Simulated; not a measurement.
# MgS: band edges against volume, part 2 of 4

How does the volume move the gap of MgS? The cell was relaxed beforehand at this level; its volume lies 0.8 % under that of the starting entry.

DFT PBEsol, scalar-relativistic, plane waves, PAW.

So far, gap on the ground-state mesh (eV): step 2 (tight relaxation) 3.32; step 3 (another volume, V/V0 1.06) 3.04.

## Step 4: Band mesh and path, band mesh 14×14×14, V/V0 1.06

A mesh of 14×14×14 points at fixed density shows where the extrema lie and feeds the interpolation.

Contents of input.yaml:

```yaml
crystal:
  lattice:
    - [0.0, 2.8813157539, 2.8813157539]
    - [2.8813157539, 0.0, 2.8813157539]
    - [2.8813157539, 2.8813157539, 0.0]
  atoms:
    - { symbol: Mg, position: [0.0, 0.0, 0.0] }
    - { symbol: S, position: [0.25, 0.25, 0.25] }
kpoints:
  mp_grid: { grid: [8, 8, 8] }
  band_path:
    path:
      - [[0.0, 0.0, 0.0], [-0.5, -0.5, 0.0], [-0.375, -0.375, 0.25]]
      - [[-0.375, 0.0, 0.375], [0.0, 0.0, 0.0], [0.0, 0.0, 0.5], [-0.5, -0.25, 0.25], [-0.5, -0.5, 0.0]]
    npoints: 8
hamiltonian:
  xc: pbesol
scf:
  occupations: { method: gaussian, width: 0.01 }
  n_extra_bands: 8
output:
  eigenvalues: true
  boltztrap: { nscf_kmesh: [14, 14, 14] }
checkpoint:
  read: start.run
  write: ck
  compress: false
  write_wavefunctions: false
  write_every: 100000
```

On the command line:

```sh
$ dft run input.yaml --threads 4 --pin off --max-ram 8192MiB --backend cpu --events-out ev --progress --plain --runs-dir out
```

Numbers of over 12 decimals in the logs are rounded to 6 here.

The program printed:

```text
Warning: checkpoint.read: basis.xc_grid differs: saved 2, current 1 (points along each axis for each point of the dense box; where the key is left out runs that use forces, runs that use the stress, dielectric runs by a finite field, finite-displacement phonons, runs of phonons.displacement_patterns under a GGA or a meta-GGA, phonons by method: dfpt, dielectric runs by the response, runs on support functions, runs on [...]
[...]
Crystal: 2 atoms, lattice volume = 47.841 Å³
Basis set: ecut = 420 eV, 941 PW (Γ)
Bands: 16, of which v1, the nominal top of the filled ones, is band 8 counted from 1 (7 counted from 0)
Symmetry: 24 space group operations
[...]
k-points: 29 of 512 (time reversal used)
[...]
SCF iter   3: F=-2799.735516 eV  HF=-2799.735516 eV  |F-HF|=3.40e-10  |Δ(HF+E_count)|=  2.51e-10  Δρ=2.03e-6  dr2=1.05e-9  ethr=1.64e-11  ⟨swp⟩=1.0  Hψ=1044  notcnv=0
SCF 1 converged in 3 iterations: F = -2799.735516 eV  dr2 = 1.05e-9
[...]
NSCF: frozen V_eff on 50 k-points
[...]
SCF converged after 3 iterations
Free energy (F): -2799.735516 eV
[...]
Internal energy: -2799.735516 eV  (E = F + TS)
E sigma→0 (E₀):  -2799.735516 eV
Fermi energy:    4.162947 eV
[...]
--- Band table (eV; the first three rows and the last of 29) ---
  k-point 0: bands = [... 4 lower, -8.4596, 2.6407, 2.6407, 2.6407, 5.6851, 10.3501, 10.3501, 10.3501, ... 4 higher]
  k-point 1: bands = [... 4 lower, -8.3794, 1.9677, 2.5898, 2.5898, 6.3487, 10.1405, 10.5186, 10.5186, ... 4 higher]
  k-point 2: bands = [... 4 lower, -8.1725, 0.8427, 2.4746, 2.4746, 7.2262, 10.0963, 10.5682, 10.5682, ... 4 higher]
  k-point 28: bands = [... 4 lower, -7.6336, 0.4206, 0.9039, 1.3786, 7.9850, 10.1643, 10.5978, 10.8370, ... 4 higher]
```

It took 1.9 s on 4 threads of Arm Neoverse V2, shared host; peak memory 0.24 GiB.

Numbers from this step:

```
energy per atom : -1399.8678 eV
```

The electronic bands at the labelled points (eV, zero at the Fermi level of the run; v1 is the highest filled band, c1 the lowest empty one):

```csv
point,v3,v2,v1,c1,c2,c3,c4
Γ,-1.52,-1.52,-1.52,1.52,6.19,6.19,6.19
halfway,-3.23,-2.06,-2.06,3.34,4.75,6.58,7.63
X,-4.23,-2.51,-2.51,2.23,3.94,9.01,10.22
halfway,-4.14,-2.79,-2.45,2.54,4.29,8.52,9.42
U,-3.92,-3.31,-2.30,3.15,5.17,7.61,8.31
jump to K,-3.92,-3.31,-2.30,3.15,5.17,7.61,8.31
halfway,-3.49,-2.33,-1.68,3.89,5.47,5.98,6.79
Γ,-1.52,-1.52,-1.52,1.52,6.19,6.19,6.19
halfway,-3.32,-1.69,-1.69,3.06,5.93,6.41,6.41
L,-4.53,-1.83,-1.83,3.28,5.92,5.92,6.65
halfway,-4.19,-2.76,-2.14,4.31,4.67,6.83,7.08
W,-3.74,-3.26,-2.78,3.82,6.00,6.43,6.67
halfway,-4.05,-2.82,-2.65,2.88,4.60,8.04,8.26
X,-4.23,-2.51,-2.51,2.23,3.94,9.01,10.22
```

The electronic bands as a text plot (rows in eV, shown from -4.5 to 6.2 only):

```
    6.0 |++                   +++  +++++++++++++++++     ++
    5.5 |  ++              +    +++               ++    +  ++
    5.1 |    +           ++ ++++                    +  +
    4.6 |     ++++      +     ++                     ++      +
    4.2 |         +++ ++    ++                       +++      +++
    3.7 |            +     +    +                   +   ++++
    3.3 |     ++++        +      ++          +++++++        +
    2.8 |    +    +     ++                 ++                +
    2.4 |  ++      +++++           ++    ++                   +++
    1.9 | +                          +
    1.5 |+                            +++
    1.1 |
    0.6 |
    0.2 |
   -0.3 |
   -0.7 |
   -1.2 |
   -1.6 |****                 ********************
   -2.1 |  *******         ***   **      **       *****
   -2.5 |    *    *********   ***  **                * ***   ****
   -3.0 |              **   **   **        *          **  ****
   -3.4 |     **         ***    *           *           ****
   -3.9 |       ***      *******             **        *******
   -4.3 |          ******                      ********       ***
         Γ           X  U|K            Γ         L        W     X
```

The path shows a direct gap of 3.04 eV (valence top at Γ, conduction bottom at Γ).

## Step 5: Effective masses, V/V0 1.06

The curvature is taken from levels at small steps around each extremum, in 13 directions and at two step lengths.

input.yaml, the sections that differ from step 4:

```yaml
kpoints:
  mp_grid: { grid: [8, 8, 8] }
output:
  eigenvalues: true
  eigenstates:
    kpoints:
      - [0.0, 0.0, 0.0]
      - [0.0, 0.003668605, 0.003668605]
      - [0.003668605, 0.0, 0.003668605]
      - [0.003668605, 0.003668605, 0.0]
      - [0.002594096, 0.002594096, 0.005188191]
      - [-0.002594096, 0.002594096, 0.0]
      - [0.002594096, 0.005188191, 0.002594096]
      - [-0.002594096, 0.0, 0.002594096]
      [... 151 more points cut here ...]
# crystal, hamiltonian, scf, checkpoint: as in step 4
```

The program printed:

```text
[...]
Crystal: 2 atoms, lattice volume = 47.841 Å³
Basis set: ecut = 420 eV, 941 PW (Γ)
Bands: 16, of which v1, the nominal top of the filled ones, is band 8 counted from 1 (7 counted from 0)
Symmetry: 24 space group operations
[...]
k-points: 29 of 512 (time reversal used)
[...]
SCF iter   3: F=-2799.735516 eV  HF=-2799.735516 eV  |F-HF|=3.40e-10  |Δ(HF+E_count)|=  2.51e-10  Δρ=2.03e-6  dr2=1.05e-9  ethr=1.64e-11  ⟨swp⟩=1.0  Hψ=1044  notcnv=0
SCF 1 converged in 3 iterations: F = -2799.735516 eV  dr2 = 1.05e-9
[...]
SCF converged after 3 iterations
Free energy (F): -2799.735516 eV
[...]
Internal energy: -2799.735516 eV  (E = F + TS)
E sigma→0 (E₀):  -2799.735516 eV
Fermi energy:    4.162947 eV
[...]
--- Band table (eV; the first three rows and the last of 29) ---
  k-point 0: bands = [... 4 lower, -8.4596, 2.6407, 2.6407, 2.6407, 5.6851, 10.3501, 10.3501, 10.3501, ... 4 higher]
  k-point 1: bands = [... 4 lower, -8.3794, 1.9677, 2.5898, 2.5898, 6.3487, 10.1405, 10.5186, 10.5186, ... 4 higher]
  k-point 2: bands = [... 4 lower, -8.1725, 0.8427, 2.4746, 2.4746, 7.2262, 10.0963, 10.5682, 10.5682, ... 4 higher]
  k-point 28: bands = [... 4 lower, -7.6336, 0.4206, 0.9039, 1.3786, 7.9850, 10.1643, 10.5978, 10.8370, ... 4 higher]
```

Elapsed: 2.2 s, on 4 threads; peak memory 0.27 GiB.

Numbers from this step:

```yaml
gap: 3.044 eV
least_direct_gap_at_the_extrema: 3.044 eV
```

Principal masses from central differences at 0.008 and 0.03 1/Å; none where several bands meet, where no mass tensor could be fitted or where the gap at the point is too small for a parabola. Band extrema:

```csv
band,point,k1,k2,k3,valleys in the zone,degeneracy,E - E_VBM (eV),direct gap there (eV),m1 (m_e),m2 (m_e),m3 (m_e),DOS mass of one valley (m_e),conductivity mass (m_e),non-parabolicity (1/eV)
conduction,Γ,0,0,0,1,1,3.044,3.044,0.244,0.244,0.244,0.244,0.244,-
conduction,X,0,-0.5,-0.5,3,1,3.749,4.733,0.391,0.391,0.623,0.457,0.446,-
valence,Γ,0,0,0,1,3,0,3.044,-,-,-,-,-,-
```

Cartesian directions of the cell. Directional masses, by row:

```csv
band,point,branch from the edge,offset from the edge (eV),m along 100 (m_e),m along 010 (m_e),m along 001 (m_e),m along 110 (m_e),m along 101 (m_e),m along 011 (m_e),m along 111 (m_e)
conduction,Γ,1,0,0.244,0.244,0.244,0.244,0.244,0.244,0.244
conduction,X,1,0,0.624,0.391,0.391,0.48,0.48,0.391,0.446
valence,Γ,1,0,1.51,1.51,1.51,18,18,18,3.88
valence,Γ,2,0,1.51,1.51,1.51,1.51,1.51,1.51,3.88
valence,Γ,3,0,0.308,0.308,0.308,0.259,0.259,0.259,0.246
```

Band alignment, in eV, zero at the valence-band maximum:

```csv
,energy (eV)
conduction Γ,3.04
conduction X,3.75
valence Γ,0.00
valence Γ,0.00
valence Γ,0.00
```

At V/V0 = 1.06 the gap is 3.04 eV, from Γ to Γ.

## Step 6: Another volume, V/V0 1.03

The next volume of the series.

The cell differs from the one that the last finished run ended in (a 4.075 → 4.036 Å, b 4.075 → 4.036 Å, c 4.075 → 4.036 Å).

Contents of input.yaml:

```yaml
crystal:
  lattice:
    - [0.0, 2.853872984, 2.853872984]
    - [2.853872984, 0.0, 2.853872984]
    - [2.853872984, 2.853872984, 0.0]
  atoms:
    - { symbol: Mg, position: [0.0, 0.0, 0.0] }
    - { symbol: S, position: [0.25, 0.25, 0.25] }
kpoints:
  mp_grid: { grid: [8, 8, 8] }
hamiltonian:
  xc: pbesol
scf:
  occupations: { method: gaussian, width: 0.02 }
output:
  forces: true
  stress: true
  eigenvalues: true
```

The program printed:

```text
[...]
Crystal: 2 atoms, lattice volume = 46.487 Å³
Basis set: ecut = 420 eV, 893 PW (Γ), exchange–correlation on 54×54×54 points (8 copies of the dense FFT grid, shifted against one another)
Bands: 12, of which v1, the nominal top of the filled ones, is band 8 counted from 1 (7 counted from 0)
Symmetry: 24 space group operations
[...]
k-points: 29 of 512 (time reversal used)
[...]
--- Band table (eV; the first three rows and the last of 29) ---
  k-point 0: bands = [... 4 lower, -8.3218, 2.8685, 2.8685, 2.8685, 6.0468, 10.6495, 10.6495, 10.6495]
  k-point 1: bands = [... 4 lower, -8.2367, 2.1807, 2.8160, 2.8160, 6.7167, 10.4488, 10.8229, 10.8229]
  k-point 2: bands = [... 4 lower, -8.0169, 1.0217, 2.6976, 2.6976, 7.5876, 10.4377, 10.8630, 10.8630]
  k-point 28: bands = [... 4 lower, -7.4401, 0.5948, 1.0618, 1.5575, 8.2321, 10.5720, 10.8703, 11.1789]
[key lines of the parts left out:]
SCF converged after 6 iterations
Free energy (F): -2799.755041 eV
Fermi energy:    4.457708 eV
P = ⅓ Tr σ = -1.6054 GPa (-16.054 kbar)
```

The job ended after 0.45 s (4 threads; peak memory 0.23 GiB; 1.4 s of CPU time).

The run ends at a pressure of -1.61 GPa.

## Step 7: Band mesh and path, band mesh 14×14×14, V/V0 1.03

input.yaml, the sections that differ from step 6:

```yaml
kpoints:
  mp_grid: { grid: [8, 8, 8] }
  band_path:
    path:
      - [[0.0, 0.0, 0.0], [-0.5, -0.5, 0.0], [-0.375, -0.375, 0.25]]
      - [[-0.375, 0.0, 0.375], [0.0, 0.0, 0.0], [0.0, 0.0, 0.5], [-0.5, -0.25, 0.25], [-0.5, -0.5, 0.0]]
    npoints: 8
scf:
  occupations: { method: gaussian, width: 0.01 }
  n_extra_bands: 8
output:
  eigenvalues: true
  boltztrap: { nscf_kmesh: [14, 14, 14] }
checkpoint:
  read: start.run
  write: ck
  compress: false
  write_wavefunctions: false
  write_every: 100000
# crystal, hamiltonian: as in step 6
```

The program printed:

```text
[...]
Crystal: 2 atoms, lattice volume = 46.487 Å³
Basis set: ecut = 420 eV, 893 PW (Γ)
Bands: 16, of which v1, the nominal top of the filled ones, is band 8 counted from 1 (7 counted from 0)
Symmetry: 24 space group operations
[...]
k-points: 29 of 512 (time reversal used)
[...]
--- Band table (eV; the first three rows and the last of 29) ---
  k-point 0: bands = [... 4 lower, -8.3218, 2.8685, 2.8685, 2.8685, 6.0468, 10.6495, 10.6495, 10.6495, ... 4 higher]
  k-point 1: bands = [... 4 lower, -8.2368, 2.1807, 2.8160, 2.8160, 6.7168, 10.4488, 10.8229, 10.8229, ... 4 higher]
  k-point 2: bands = [... 4 lower, -8.0169, 1.0217, 2.6975, 2.6975, 7.5876, 10.4377, 10.8630, 10.8630, ... 4 higher]
  k-point 28: bands = [... 4 lower, -7.4401, 0.5948, 1.0617, 1.5575, 8.2321, 10.5719, 10.8703, 11.1789, ... 4 higher]
[key lines of the parts left out:]
SCF converged after 3 iterations
Free energy (F): -2799.755063 eV
Fermi energy:    4.457644 eV
```

It took 1.8 s on 4 threads; peak memory 0.25 GiB.

The electronic bands at the labelled points (eV, zero at the Fermi level of the run; v1 is the highest filled band, c1 the lowest empty one):

```csv
point,v3,v2,v1,c1,c2,c3,c4
Γ,-1.59,-1.59,-1.59,1.59,6.19,6.19,6.19
halfway,-3.33,-2.15,-2.15,3.35,4.76,6.60,7.68
X,-4.37,-2.61,-2.61,2.14,3.91,9.20,10.38
halfway,-4.28,-2.91,-2.55,2.46,4.28,8.68,9.52
U,-4.05,-3.44,-2.39,3.08,5.20,7.72,8.35
jump to K,-4.05,-3.44,-2.39,3.08,5.20,7.72,8.35
halfway,-3.60,-2.43,-1.75,3.98,5.49,5.98,6.80
Γ,-1.59,-1.59,-1.59,1.59,6.19,6.19,6.19
halfway,-3.44,-1.76,-1.76,3.13,5.98,6.41,6.41
L,-4.69,-1.91,-1.91,3.31,5.89,5.89,6.72
halfway,-4.34,-2.87,-2.23,4.29,4.69,6.91,7.08
W,-3.86,-3.40,-2.90,3.77,6.11,6.41,6.72
halfway,-4.19,-2.93,-2.76,2.81,4.60,8.16,8.34
X,-4.37,-2.61,-2.61,2.14,3.91,9.20,10.38
```

The electronic bands as a text plot (rows in eV, shown from -4.7 to 6.2 only):

```
    6.0 |++                   +++  ++++++++++  ++++++    +++
    5.5 |  ++              +++  +++               ++    +   +
    5.1 |    +           ++   ++                    +  +
    4.6 |     ++++      +     ++                     ++      +
    4.2 |         +++ ++    ++  +                    +++      +++
    3.7 |            +     +                        +   ++++
    3.2 |    +++++        +      ++         ++++++++        +
    2.8 |         +     ++                 +                 +
    2.3 |  ++      +++++           ++    ++                   +++
    1.9 | +                          +  +
    1.4 |+                            ++
    1.0 |
    0.5 |
    0.1 |
   -0.4 |
   -0.8 |
   -1.3 |
   -1.7 |*****                **********************
   -2.2 |  ** ****        ****   **      **       ******
   -2.6 |    *    ********    ***  **      *         ** **  *****
   -3.1 |              ***  **   **                    *  ****
   -3.6 |     ****        **    *           *           ****
   -4.0 |         *     ********             **        *******
   -4.5 |          *****                       ********       ***
         Γ           X  U|K            Γ         L        W     X
```

The path shows a direct gap of 3.18 eV (valence top at Γ, conduction bottom at Γ).

## Step 8: Curvature at the band edges, V/V0 1.03

input.yaml, the sections that differ from step 7:

```yaml
kpoints:
  mp_grid: { grid: [8, 8, 8] }
output:
  eigenvalues: true
  eigenstates:
    kpoints:
      - [0.0, 0.0, 0.0]
      - [0.0, 0.003633664, 0.003633664]
      - [0.003633664, 0.0, 0.003633664]
      - [0.003633664, 0.003633664, 0.0]
      - [0.002569388, 0.002569388, 0.005138777]
      - [-0.002569388, 0.002569388, 0.0]
      - [0.002569388, 0.005138777, 0.002569388]
      - [-0.002569388, 0.0, 0.002569388]
      [... 151 more points cut here ...]
# crystal, hamiltonian, scf, checkpoint: as in step 7
```

The program printed:

```text
[...]
Crystal: 2 atoms, lattice volume = 46.487 Å³
Basis set: ecut = 420 eV, 893 PW (Γ)
Bands: 16, of which v1, the nominal top of the filled ones, is band 8 counted from 1 (7 counted from 0)
Symmetry: 24 space group operations
[...]
k-points: 29 of 512 (time reversal used)
[...]
--- Band table (eV; the first three rows and the last of 29) ---
  k-point 0: bands = [... 4 lower, -8.3218, 2.8685, 2.8685, 2.8685, 6.0468, 10.6495, 10.6495, 10.6495, ... 4 higher]
  k-point 1: bands = [... 4 lower, -8.2368, 2.1807, 2.8160, 2.8160, 6.7168, 10.4488, 10.8229, 10.8229, ... 4 higher]
  k-point 2: bands = [... 4 lower, -8.0169, 1.0217, 2.6975, 2.6975, 7.5876, 10.4377, 10.8630, 10.8630, ... 4 higher]
  k-point 28: bands = [... 4 lower, -7.4401, 0.5948, 1.0617, 1.5575, 8.2321, 10.5719, 10.8703, 11.1789, ... 4 higher]
[key lines of the parts left out:]
SCF converged after 3 iterations
Free energy (F): -2799.755063 eV
Fermi energy:    4.457644 eV
```

It took 2.1 s on 4 threads; peak memory 0.26 GiB.

Principal masses from central differences at 0.008 and 0.03 1/Å; none where several bands meet, where no mass tensor could be fitted or where the gap at the point is too small for a parabola. Band extrema:

```csv
band,point,k1,k2,k3,valleys in the zone,degeneracy,E - E_VBM (eV),direct gap there (eV),m1 (m_e),m2 (m_e),m3 (m_e),DOS mass of one valley (m_e),conductivity mass (m_e),non-parabolicity (1/eV)
conduction,Γ,0,0,0,1,1,3.178,3.178,0.248,0.248,0.248,0.248,0.248,-
conduction,X,0,-0.5,-0.5,3,1,3.729,4.746,0.386,0.386,0.612,0.45,0.44,-
valence,Γ,0,0,0,1,3,0,3.178,-,-,-,-,-,-
```

At V/V0 = 1.03 the gap is 3.18 eV, from Γ to Γ, against 3.04 eV (Γ to Γ) at 1.06.

## Step 9: Another volume, V/V0 0.97

The next volume of the series.

The cell differs from the one that the last finished run ended in (a 4.036 → 3.956 Å, b 4.036 → 3.956 Å, c 4.036 → 3.956 Å).

Contents of input.yaml:

```yaml
crystal:
  lattice:
    - [0.0, 2.7973457195, 2.7973457195]
    - [2.7973457195, 0.0, 2.7973457195]
    - [2.7973457195, 2.7973457195, 0.0]
  atoms:
    - { symbol: Mg, position: [0.0, 0.0, 0.0] }
    - { symbol: S, position: [0.25, 0.25, 0.25] }
kpoints:
  mp_grid: { grid: [8, 8, 8] }
hamiltonian:
  xc: pbesol
scf:
  occupations: { method: gaussian, width: 0.02 }
output:
  forces: true
  stress: true
  eigenvalues: true
```

The program printed:

```text
[...]
Crystal: 2 atoms, lattice volume = 43.779 Å³
Basis set: ecut = 420 eV, 869 PW (Γ), exchange–correlation on 54×54×54 points (8 copies of the dense FFT grid, shifted against one another)
Bands: 12, of which v1, the nominal top of the filled ones, is band 8 counted from 1 (7 counted from 0)
Symmetry: 24 space group operations
[...]
k-points: 29 of 512 (time reversal used)
[...]
--- Band table (eV; the first three rows and the last of 29) ---
  k-point 0: bands = [... 4 lower, -8.0230, 3.3689, 3.3689, 3.3689, 6.8379, 11.2966, 11.2966, 11.2966]
  k-point 1: bands = [... 4 lower, -7.9273, 2.6491, 3.3132, 3.3132, 7.5202, 11.1161, 11.4801, 11.4801]
  k-point 2: bands = [... 4 lower, -7.6784, 1.4162, 3.1877, 3.1877, 8.3689, 11.1818, 11.4979, 11.4979]
  k-point 28: bands = [... 4 lower, -7.0153, 0.9790, 1.4081, 1.9505, 8.7685, 11.4449, 11.4629, 11.9124]
[key lines of the parts left out:]
SCF converged after 6 iterations
Free energy (F): -2799.754276 eV
Fermi energy:    5.103466 eV
P = ⅓ Tr σ = 1.8716 GPa (18.716 kbar)
```

Run time: 0.43 s. Hardware: 4 threads; peak memory 0.23 GiB; 1.3 s of CPU time.

The run ends at a pressure of 1.87 GPa.

## Step 10: Band mesh and path, band mesh 14×14×14, V/V0 0.97

input.yaml, the sections that differ from step 9:

```yaml
kpoints:
  mp_grid: { grid: [8, 8, 8] }
  band_path:
    path:
      - [[0.0, 0.0, 0.0], [-0.5, -0.5, 0.0], [-0.375, -0.375, 0.25]]
      - [[-0.375, 0.0, 0.375], [0.0, 0.0, 0.0], [0.0, 0.0, 0.5], [-0.5, -0.25, 0.25], [-0.5, -0.5, 0.0]]
    npoints: 8
scf:
  occupations: { method: gaussian, width: 0.01 }
  n_extra_bands: 8
output:
  eigenvalues: true
  boltztrap: { nscf_kmesh: [14, 14, 14] }
checkpoint:
  read: start.run
  write: ck
  compress: false
  write_wavefunctions: false
  write_every: 100000
# crystal, hamiltonian: as in step 9
```

The program printed:

```text
[...]
Crystal: 2 atoms, lattice volume = 43.779 Å³
Basis set: ecut = 420 eV, 869 PW (Γ)
Bands: 16, of which v1, the nominal top of the filled ones, is band 8 counted from 1 (7 counted from 0)
Symmetry: 24 space group operations
[...]
k-points: 29 of 512 (time reversal used)
[...]
--- Band table (eV; the first three rows and the last of 29) ---
  k-point 0: bands = [... 4 lower, -8.0230, 3.3689, 3.3689, 3.3689, 6.8379, 11.2966, 11.2966, 11.2966, ... 4 higher]
  k-point 1: bands = [... 4 lower, -7.9273, 2.6491, 3.3132, 3.3132, 7.5202, 11.1161, 11.4801, 11.4801, ... 4 higher]
  k-point 2: bands = [... 4 lower, -7.6784, 1.4162, 3.1877, 3.1877, 8.3689, 11.1818, 11.4979, 11.4979, ... 4 higher]
  k-point 28: bands = [... 4 lower, -7.0153, 0.9790, 1.4081, 1.9505, 8.7686, 11.4449, 11.4629, 11.9124, ... 4 higher]
[key lines of the parts left out:]
SCF converged after 3 iterations
Free energy (F): -2799.754290 eV
Fermi energy:    5.103424 eV
```

The job ended after 1.7 s (4 threads; peak memory 0.23 GiB).

(Continued in part 3 of 4.)

[Launcher and loader lines and one remark on files are left out of these logs.]

[Logs are printed without paths, hosts, clocks, repeated set-up lines and the standing remarks that a program may print on its own settings, such as how far it seeks lower states.]

[Hosts, paths, dates, database ids (printed as entryN), source tags and the programs' standing remarks are cut or masked in the printed files.]
